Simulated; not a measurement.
Records of electronic-structure calculations.

```xyz
6
Lattice="4.834 0.000 0.000 -2.417 4.186 0.000 0.000 0.000 3.969" Properties=species:S:1:pos:R:3 pbc="T T T" subject="LuNi5: which magnetic order is lowest" method="PBEsol; plane-wave spin-polarised DFT, collinear, default PAW files, self-consistent single point (and 1 further level or step)" program="unnamed code" settings_of_one_run="cutoff 420 eV, 8×8×8 k-mesh, Fermi-Dirac occupations, smearing width 0.15 eV, start orbitals atoms, PAW set soft 2" cost="2 runs, 47 s in all on 4 threads of INTEL XEON PLATINUM 8581C at 2.10GHz (Emerald Rapids), shared host (the runs of this entry)" notes="The program’s warnings: seeded moment not kept. Functional: PBEsol. The cell is a database entry; whether it is the phase that this substance takes at low temperature was not checked, so the results belong to this structure alone." lowest_state_found="non-magnetic" starts_that_kept_a_moment="0 of 2"
Lu    0.000    0.000    0.000
Ni    2.417    0.000    1.984
Ni    1.208    2.093    1.984
Ni   -1.208    2.093    1.984
Ni    0.000    2.791    0.000
Ni    2.417    1.395    0.000
```

[Logs and program files are shortened in this print: banners, set-up blocks, solver, clock and traceback lines can be left out without a mark of their own.]

[Logs are printed without paths, hosts, clocks, repeated set-up lines and the standing remarks that a program may print on its own settings, such as how far it seeks lower states.]

[Hosts, paths, dates, database ids (printed as entryN), source tags and the programs' standing remarks are cut or masked in the printed files.]

[Where a cell is said to come from a database of computed structures, the database is the Materials Project.]
